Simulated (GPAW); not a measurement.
# Mg2Ge: what the settings do to the optical spectrum

How far do the settings move the optical read-outs of Mg2Ge? The cell comes from an older database entry, whose edges can differ from later determinations, mostly by under a per cent.

Main program and level: GPAW 26.7.0; DFT, PBE, plane-wave PAW (GPAW data sets), scalar-relativistic, RPA, optical limit.

The database entry behind the starting cell differs from later determinations by our own check (0.1 to 0.3 % short, probably kX units), so it need not match the best structure at ambient conditions.

### 1. Set-up

It takes space group Fm-3m (No. 225, cubic). The conventional cell has a = 6.378 Å, b = 6.378 Å, c = 6.378 Å, α = 90.00°, β = 90.00°, γ = 90.00°. Ge has 8 Mg at 2.76 Å nearest. Mg has 4 Ge at 2.76 Å nearest. Farther neighbours are not listed.

As a file:

```cif
data_structure
_symmetry_space_group_name_H-M 'P 1'
_symmetry_Int_Tables_number 1
_cell_length_a 4.5099
_cell_length_b 4.5099
_cell_length_c 4.5099
_cell_angle_alpha 60.000
_cell_angle_beta 60.000
_cell_angle_gamma 60.000
_cell_volume 64.86
loop_
_atom_site_label
_atom_site_type_symbol
_atom_site_fract_x
_atom_site_fract_y
_atom_site_fract_z
_atom_site_occupancy
Ge1 Ge 0.00000 0.00000 0.00000 1
Mg2 Mg 0.75000 0.75000 0.75000 1
Mg3 Mg 0.25000 0.25000 0.25000 1
```

### 2. Ground state

First the ground state: is it a metal or has it a gap?

This step: DFT, PBE, plane-wave PAW (GPAW data sets), scalar-relativistic, ground state (GPAW 26.7.0).

Contents of gs.py:

```python
from ase import Atoms
from ase.dft.bandgap import bandgap
from gpaw import GPAW, PW, FermiDirac

atoms = Atoms(['Ge', 'Mg', 'Mg'],
              cell=[[0.000000000000, 3.189000000000, 3.189000000000],
                    [3.189000000000, 0.000000000000, 3.189000000000],
                    [3.189000000000, 3.189000000000, 0.000000000000]],
              scaled_positions=[[0.000000000000, 0.000000000000, 0.000000000000],
                                [0.750000000000, 0.750000000000, 0.750000000000],
                                [0.250000000000, 0.250000000000, 0.250000000000]],
              pbc=[True, True, True])
atoms.calc = GPAW(mode=PW(500), xc='PBE', kpts={'size': (6, 6, 6), 'gamma': True},
                  occupations=FermiDirac(0.05), maxiter=150, txt='gs.txt')
print('energy (eV)', atoms.get_potential_energy())
print('Fermi level (eV)', atoms.calc.get_fermi_level())
print('valence electrons', atoms.calc.get_number_of_electrons())
print('gap (eV)', bandgap(atoms.calc, output=None)[0])
print('direct gap (eV)', bandgap(atoms.calc, direct=True, output=None)[0])
atoms.calc.write('gs.gpw')
```

Run with:

```sh
$ OMP_NUM_THREADS=1 python gs.py
```

Numbers of over 12 decimals in the logs are rounded to 6 here.

The log of the run:

```text
__  _  _
 | _ |_)|_||  |
 |__||  | ||/\| - 26.7.0

Versions:
  Python: 3.12.14
  ASE:    3.29.0
  Numpy:  2.5.5
  Scipy:  1.18.1
  Libxc:  7.0.0

Input parameters:
  mode=PW(ecut=500.0),
  kpts=MonkhorstPack(size=(6, 6, 6), gamma=True),
  maxiter=150,
  occupations=Occupations(name='fermi-dirac', width=0.05, fixmagmom=False),
  xc=XC(name='PBE')

Diagonalizing LCAO Hamiltonian
Converting LCAO to pw mode

[...]
|         17 |        11.637 |     0.000 |
|         18 |        11.637 |     0.000 |

Gap: 0.126 eV
Transition (v -> c):
  (s=0, k=0, n=11, [0.00, 0.00, 0.00]) -> (s=0, k=12, n=12, [0.50, 0.50, 0.00])
Direct/indirect transitions are different
Direct gap: 1.080 eV
Transition at: (s=0, k=0, n=11, [0.00, 0.00, 0.00])

--- standard output ---
energy (eV) -8.521461
Fermi level (eV) 4.619851
valence electrons 24.0
gap (eV) 0.125709
direct gap (eV) 1.079950
[key lines of the parts left out:]
Converged in 8 steps
Free energy:      -8.522263
dipole moment: (-20.793752, -20.793752, -20.793752)  # |e|*Ang
```

Run time: 8.4 s. Hardware: 1 thread of Arm Neoverse V2, shared host; peak memory 0.15 GiB.

Numbers from this step:

| Property | Result |
| --- | --- |
| energy | -8.521 eV |
| Fermi energy | 4.620 eV |
| electrons | 24 |

The gap, 0.13 eV, is so small that the occupations stay smeared, and the carriers that the smearing makes get a Drude term.

### 3. Bands for the response

The response needs many more empty bands than the density does.

This step: DFT, PBE, plane-wave PAW (GPAW data sets), scalar-relativistic, bands at fixed density (GPAW 26.7.0).

Contents of nscf.py:

```python
from ase.dft.bandgap import bandgap
from gpaw import GPAW, FermiDirac

calc = GPAW('gs.gpw').fixed_density(kpts={'size': (18, 18, 18), 'gamma': True}, nbands=50, convergence={'bands': 44},
                                    occupations=FermiDirac(0.05), txt='nscf.txt')
print('gap (eV)', bandgap(calc, output=None)[0])
print('direct gap (eV)', bandgap(calc, direct=True, output=None)[0])
print('top band over the Fermi level (eV)', min(calc.get_eigenvalues(kpt=k)[43] for k in range(len(calc.get_ibz_k_points()))) - calc.get_fermi_level())
calc.write('full.gpw', mode='all')
```

Run with:

```sh
$ OMP_NUM_THREADS=1 python nscf.py
```

The log of the run:

```text
Diagonalizing LCAO Hamiltonian
Converting LCAO to pw mode
convergence criteria:
- Maximum integral of absolute [eigenst]ate change: 4e-08 eV^2 / valence electron
maximum number of iterations: 150

SCF iterations
|iter     |      energy | eigst |  dens |
|iter:   1||             | +3.58 |       |
|iter:   2||             | +2.37 |       |
|iter:   3||             | +1.57 |       |
[...]
|iter:  12||             | -6.60 |       |
|iter:  13||             | -7.22 |       |
|iter:  14||             | -7.62c|       |
SCF steps: 14
  __  _  _
 | _ |_)|_||  |
 |__||  | ||/\| - 26.7.0

Versions:
  Python: 3.12.14
  ASE:    3.29.0
  Numpy:  2.5.5
  Scipy:  1.18.1
  Libxc:  7.0.0

Input parameters:
  mode=PW(ecut=500.0),
  convergence={'bands': 44},
  gpts=array([24, 24, 24]),
  kpts=MonkhorstPack(size=(18, 18, 18), gamma=True),
  maxiter=150,
  nbands=50,
  occupations=Occupations(name='fermi-dirac', width=0.05, fixmagmom=False),
  parallel={},
  xc=XC(name='PBE')

--- standard output ---
gap (eV) 0.125709
direct gap (eV) 1.079950
top band over the Fermi level (eV) 27.670324
```

The job ended after 5.5 min (1 thread; peak memory 0.48 GiB).

### 4. Dielectric function, RPA

Local fields let the induced charge screen the field inside the cell, which as a rule lowers ε, most along directions where the density is uneven.

This step: DFT, PBE, plane-wave PAW (GPAW data sets), scalar-relativistic, RPA, optical limit (GPAW 26.7.0).

Contents of df.py:

```python
from gpaw.response.df import DielectricFunction

df = DielectricFunction('full.gpw', frequencies={'type': 'nonlinear', 'domega0': 0.03, 'omega2': 8},
                        ecut=80,
                        eta=0.2,
                        nbands=44,
                        rate=0.1,
                        txt='df.txt')
for direction in ['x']:
    df.get_dielectric_function(xc='RPA', direction=direction, filename=f'df_{direction}.csv')
```

Run with:

```sh
$ OMP_NUM_THREADS=1 python df.py
```

The log of the run:

```text
Using integrator: PointIntegrator
NonLinearFrequencyDescriptor(from 0.000 to 106.549 eV, 546 points)
Nonperiodic BCs:  [False False False]
Using integrator: PointIntegrator
NonLinearFrequencyDescriptor(from 0.000 to 106.549 eV, 546 points)
Nonperiodic BCs:  [False False False]
Using integrator: PointIntegrator

Calculating chi0 body with:
    Ground state adapter containing:
    Number of spins: 1
    Number of kpoints: 5832
    Number of irreducible kpoints: 195
    Number of completely occupied states: 9
    Number of partially occupied states: 14

[...]
Integral kind: spectral function wings

Calculating drude chi0 with:
    Number of frequency points:546
    Plasma frequency decay rate: 0.1 eV

    Ground state adapter containing:
    Number of spins: 1
    Number of kpoints: 5832
    Number of irreducible kpoints: 195
    Number of completely occupied states: 9
    Number of partially occupied states: 14

Symmetries of q_c:
    Direct symmetries (Uq -> q): 48
    Indirect symmetries (TUq -> q): 0
In total 48 allowed symmetries.

195 groups of equivalent kpoints. 96.656379% reduction.

Integral kind: intraband
Plasma frequency:
[[0.35+0.j 0.  +0.j 0.  -0.j]
 [0.  +0.j 0.35+0.j 0.  -0.j]
 [0.  -0.j 0.  -0.j 0.35+0.j]]
```

Elapsed: 62 s, on 1 thread; peak memory 0.55 GiB.

Numbers from this step:

| Item | Value |
| --- | --- |
| main peak of the optical conductivity above 1 eV, first axis | 2.891 eV |
| centre of weight of the strongest loss peak in the window | 12.68 eV |

Im ε, E ∥ x against photon energy; read off at these points:

photon energy (eV), Im ε, E ∥ x and a bar:
```
      1.0        1.4 #
      2.0       12.8 ############
      2.9       32.0 ##############################
      3.0       28.3 ##########################
      4.0       11.6 ###########
      5.0        5.8 #####
      6.0        3.1 ###
      7.0        1.8 ##
      8.0        1.1 #
      9.0        0.6 #
     10.0        0.4 
     11.0        0.3 
     12.0        0.2 
     13.0        0.2 
     14.0        0.2 
     15.0        0.2 
     16.0        0.1 
     17.0        0.1 
     18.0        0.1 
     19.0        0.1 
     20.0        0.1 
     21.0        0.1 
     22.0        0.1 
     23.0        0.1 
     24.0        0.1
```

The Im ε, E ∥ x has its highest peak at 2.86 eV.

### 5. Local-field cutoff, 15 eV

The size of the dielectric matrix is changed.

Changes to df.py since step 4:

```diff
@@ -3,3 +3,3 @@
 df = DielectricFunction('full.gpw', frequencies={'type': 'nonlinear', 'domega0': 0.03, 'omega2': 8},
-                        ecut=80,
+                        ecut=15,
                         eta=0.2,
```

Run with:

```sh
$ OMP_NUM_THREADS=1 python df.py
```

The log of the run:

```text
Using integrator: PointIntegrator
NonLinearFrequencyDescriptor(from 0.000 to 106.549 eV, 546 points)
Nonperiodic BCs:  [False False False]
Using integrator: PointIntegrator
NonLinearFrequencyDescriptor(from 0.000 to 106.549 eV, 546 points)
Nonperiodic BCs:  [False False False]
Using integrator: PointIntegrator

Calculating chi0 body with:
    Ground state adapter containing:
    Number of spins: 1
    Number of kpoints: 5832
    Number of irreducible kpoints: 195
    Number of completely occupied states: 9
    Number of partially occupied states: 14

[...]
Integral kind: spectral function wings

Calculating drude chi0 with:
    Number of frequency points:546
    Plasma frequency decay rate: 0.1 eV

    Ground state adapter containing:
    Number of spins: 1
    Number of kpoints: 5832
    Number of irreducible kpoints: 195
    Number of completely occupied states: 9
    Number of partially occupied states: 14

Symmetries of q_c:
    Direct symmetries (Uq -> q): 48
    Indirect symmetries (TUq -> q): 0
In total 48 allowed symmetries.

195 groups of equivalent kpoints. 96.656379% reduction.

Integral kind: intraband
Plasma frequency:
[[0.35+0.j 0.  +0.j 0.  -0.j]
 [0.  +0.j 0.35+0.j 0.  -0.j]
 [0.  -0.j 0.  -0.j 0.35+0.j]]
```

Wall time 56 s (1 thread); peak memory 0.25 GiB.

Numbers from this step:

```
main peak of the optical conductivity above 1 eV, first axis : 2.866 eV
centre of weight of the strongest loss peak in the window    : 12.64 eV
```

The local-field cutoff is low, so local fields may not be converged.

The runs together. Im ε against photon energy; read off at these points:

| photon energy (eV) | base run | local-field cutoff, 15 eV |
| --- | --- | --- |
| 0.50 | 0.811 | 0.848 |
| 1.00 | 1.39 | 1.53 |
| 1.50 | 4.08 | 4.63 |
| 2.00 | 12.8 | 14.7 |
| 2.50 | 25.7 | 28.0 |
| 2.86 | 32.3 | 32.8 |
| 3.00 | 28.3 | 27.4 |
| 3.50 | 15.8 | 15.4 |
| 4.00 | 11.6 | 11.2 |
| 4.50 | 6.94 | 6.72 |
| 5.00 | 5.76 | 5.59 |
| 5.50 | 4.03 | 3.93 |
| 6.00 | 3.08 | 3.00 |
| 6.50 | 2.22 | 2.17 |
| 7.00 | 1.77 | 1.71 |
| 7.50 | 1.28 | 1.25 |
| 8.00 | 1.13 | 1.08 |
| 8.50 | 0.759 | 0.728 |
| 9.00 | 0.619 | 0.588 |
| 9.50 | 0.468 | 0.444 |
| 10.00 | 0.394 | 0.373 |
| 10.50 | 0.326 | 0.311 |
| 11.00 | 0.270 | 0.259 |
| 11.50 | 0.250 | 0.237 |
| 12.00 | 0.213 | 0.205 |
| 12.50 | 0.185 | 0.178 |
| 13.00 | 0.166 | 0.163 |
| 13.50 | 0.154 | 0.151 |
| 14.00 | 0.171 | 0.166 |
| 14.50 | 0.193 | 0.185 |
| 15.00 | 0.169 | 0.163 |
| 15.50 | 0.172 | 0.161 |
| 16.00 | 0.148 | 0.143 |
| 16.50 | 0.139 | 0.134 |
| 17.00 | 0.132 | 0.132 |
| 17.50 | 0.129 | 0.128 |
| 18.00 | 0.125 | 0.123 |
| 18.50 | 0.121 | 0.119 |
| 19.00 | 0.130 | 0.128 |
| 19.50 | 0.136 | 0.134 |
| 20.00 | 0.147 | 0.144 |
| 20.50 | 0.142 | 0.139 |
| 21.00 | 0.123 | 0.121 |
| 21.50 | 0.115 | 0.115 |
| 22.00 | 0.109 | 0.109 |
| 22.50 | 0.102 | 0.102 |
| 23.00 | 0.0887 | 0.0900 |
| 23.50 | 0.0783 | 0.0805 |
| 24.00 | 0.0683 | 0.0709 |
| 24.50 | 0.0587 | 0.0618 |

The conductivity's main peak above 1 eV goes from 2.89 to 2.87 eV and the centre of weight of the strongest loss peak goes from 12.7 to 12.6 eV, at about the same cost with the bands' step included (this step alone took 56 s, against 62 s).

### 6. Broadening, 0.3 eV

Only the lines' width or shape changes, not the transitions.

Changes to df.py since step 5:

```diff
@@ -3,4 +3,4 @@
 df = DielectricFunction('full.gpw', frequencies={'type': 'nonlinear', 'domega0': 0.03, 'omega2': 8},
-                        ecut=15,
-                        eta=0.2,
+                        ecut=80,
+                        eta=0.3,
                         nbands=44,
```

Run with:

```sh
$ OMP_NUM_THREADS=1 python df.py
```

The log of the run:

```text
Using integrator: PointIntegrator
NonLinearFrequencyDescriptor(from 0.000 to 106.549 eV, 546 points)
Nonperiodic BCs:  [False False False]
Using integrator: PointIntegrator
NonLinearFrequencyDescriptor(from 0.000 to 106.549 eV, 546 points)
Nonperiodic BCs:  [False False False]
Using integrator: PointIntegrator

Calculating chi0 body with:
    Ground state adapter containing:
    Number of spins: 1
    Number of kpoints: 5832
    Number of irreducible kpoints: 195
    Number of completely occupied states: 9
    Number of partially occupied states: 14

[...]
Integral kind: spectral function wings

Calculating drude chi0 with:
    Number of frequency points:546
    Plasma frequency decay rate: 0.1 eV

    Ground state adapter containing:
    Number of spins: 1
    Number of kpoints: 5832
    Number of irreducible kpoints: 195
    Number of completely occupied states: 9
    Number of partially occupied states: 14

Symmetries of q_c:
    Direct symmetries (Uq -> q): 48
    Indirect symmetries (TUq -> q): 0
In total 48 allowed symmetries.

195 groups of equivalent kpoints. 96.656379% reduction.

Integral kind: intraband
Plasma frequency:
[[0.35+0.j 0.  +0.j 0.  -0.j]
 [0.  +0.j 0.35+0.j 0.  -0.j]
 [0.  -0.j 0.  -0.j 0.35+0.j]]
```

It took 64 s on 1 thread; peak memory 0.55 GiB.

This step gave:

```
main peak of the optical conductivity above 1 eV, first axis : 2.887 eV
centre of weight of the strongest loss peak in the window    : 12.68 eV
```

The runs together. The Im ε by photon energy; read off at these points:

| photon energy (eV) | base run | broadening, 0.3 eV |
| --- | --- | --- |
| 0.50 | 0.811 | 0.973 |
| 1.00 | 1.39 | 1.86 |
| 1.50 | 4.08 | 4.92 |
| 2.00 | 12.8 | 12.5 |
| 2.50 | 25.7 | 23.0 |
| 2.82 | 31.9 | 27.0 |
| 2.86 | 32.3 | 27.0 |
| 3.00 | 28.3 | 24.6 |
| 3.50 | 15.8 | 15.5 |
| 4.00 | 11.6 | 11.3 |
| 4.50 | 6.94 | 7.28 |
| 5.00 | 5.76 | 5.75 |
| 5.50 | 4.03 | 4.15 |
| 6.00 | 3.08 | 3.16 |
| 6.50 | 2.22 | 2.36 |
| 7.00 | 1.77 | 1.86 |
| 7.50 | 1.28 | 1.39 |
| 8.00 | 1.13 | 1.16 |
| 8.50 | 0.759 | 0.839 |
| 9.00 | 0.619 | 0.672 |
| 9.50 | 0.468 | 0.522 |
| 10.00 | 0.394 | 0.433 |
| 10.50 | 0.326 | 0.361 |
| 11.00 | 0.270 | 0.303 |
| 11.50 | 0.250 | 0.273 |
| 12.00 | 0.213 | 0.234 |
| 12.50 | 0.185 | 0.205 |
| 13.00 | 0.166 | 0.185 |
| 13.50 | 0.154 | 0.172 |
| 14.00 | 0.171 | 0.183 |
| 14.50 | 0.193 | 0.197 |
| 15.00 | 0.169 | 0.180 |
| 15.50 | 0.172 | 0.176 |
| 16.00 | 0.148 | 0.157 |
| 16.50 | 0.139 | 0.147 |
| 17.00 | 0.132 | 0.139 |
| 17.50 | 0.129 | 0.134 |
| 18.00 | 0.125 | 0.130 |
| 18.50 | 0.121 | 0.128 |
| 19.00 | 0.130 | 0.133 |
| 19.50 | 0.136 | 0.139 |
| 20.00 | 0.147 | 0.147 |
| 20.50 | 0.142 | 0.142 |
| 21.00 | 0.123 | 0.127 |
| 21.50 | 0.115 | 0.117 |
| 22.00 | 0.109 | 0.110 |
| 22.50 | 0.102 | 0.103 |
| 23.00 | 0.0887 | 0.0913 |
| 23.50 | 0.0783 | 0.0808 |
| 24.00 | 0.0683 | 0.0711 |
| 24.50 | 0.0587 | 0.0632 |

The conductivity's main peak above 1 eV stays at 2.89 eV and the centre of weight of the strongest loss peak stays at 12.7 eV, at about the same cost with the bands' step included (this step alone took 64 s, against 62 s).

The Im ε (base run) has its highest peak at 2.86 eV.

### 7. Cost and result

Times include the step that made the bands; memory is that of the last step alone.

Times are for 1 thread of Arm Neoverse V2, shared host. Results by setting:

| no. | run | main peak of the optical conductivity above 1 eV, first axis (eV) | centre of weight of the strongest loss peak in the window (eV) | time | memory (GiB) |
| --- | --- | --- | --- | --- | --- |
| 1 | dielectric function, RPA | 2.891 | 12.68 | 6.5 min | 0.55 |
| 2 | local-field cutoff, 15 eV | 2.866 | 12.64 | 6.4 min | 0.25 |
| 3 | broadening, 0.3 eV | 2.887 | 12.68 | 6.5 min | 0.55 |

### 8. Outcome

```
main peak of the optical conductivity above 1 eV, first axis          : 2.89 eV
centre of weight of the strongest loss peak in the window, first axis : 12.7 eV
```

The centre of weight of the loss peak changes by under 1 % in “local-field cutoff, 15 eV” and “broadening, 0.3 eV”. The carriers' damping of 0.1 eV is typed, not computed; it shapes the response at the lowest energies. The sum runs over mesh points, so small or evenly spaced maxima can still be ripples of the mesh. The gap is so small that the smearing puts carriers across it; at a true gap they would be absent, and excitons are missing too. GPAW's carrier term has the form −ωp²/(ω + i·rate)², which damps like twice the rate and fails at low energy, so the curves leave the lowest energies out.

[Machine, clock and banner lines and Python warnings are left out of the logs.]

[Logs are printed without paths, hosts, clocks, repeated set-up lines and the standing remarks that a program may print on its own settings, such as how far it seeks lower states.]

[Hosts, paths, dates, database ids (printed as entryN), source tags and the programs' standing remarks are cut or masked in the printed files.]
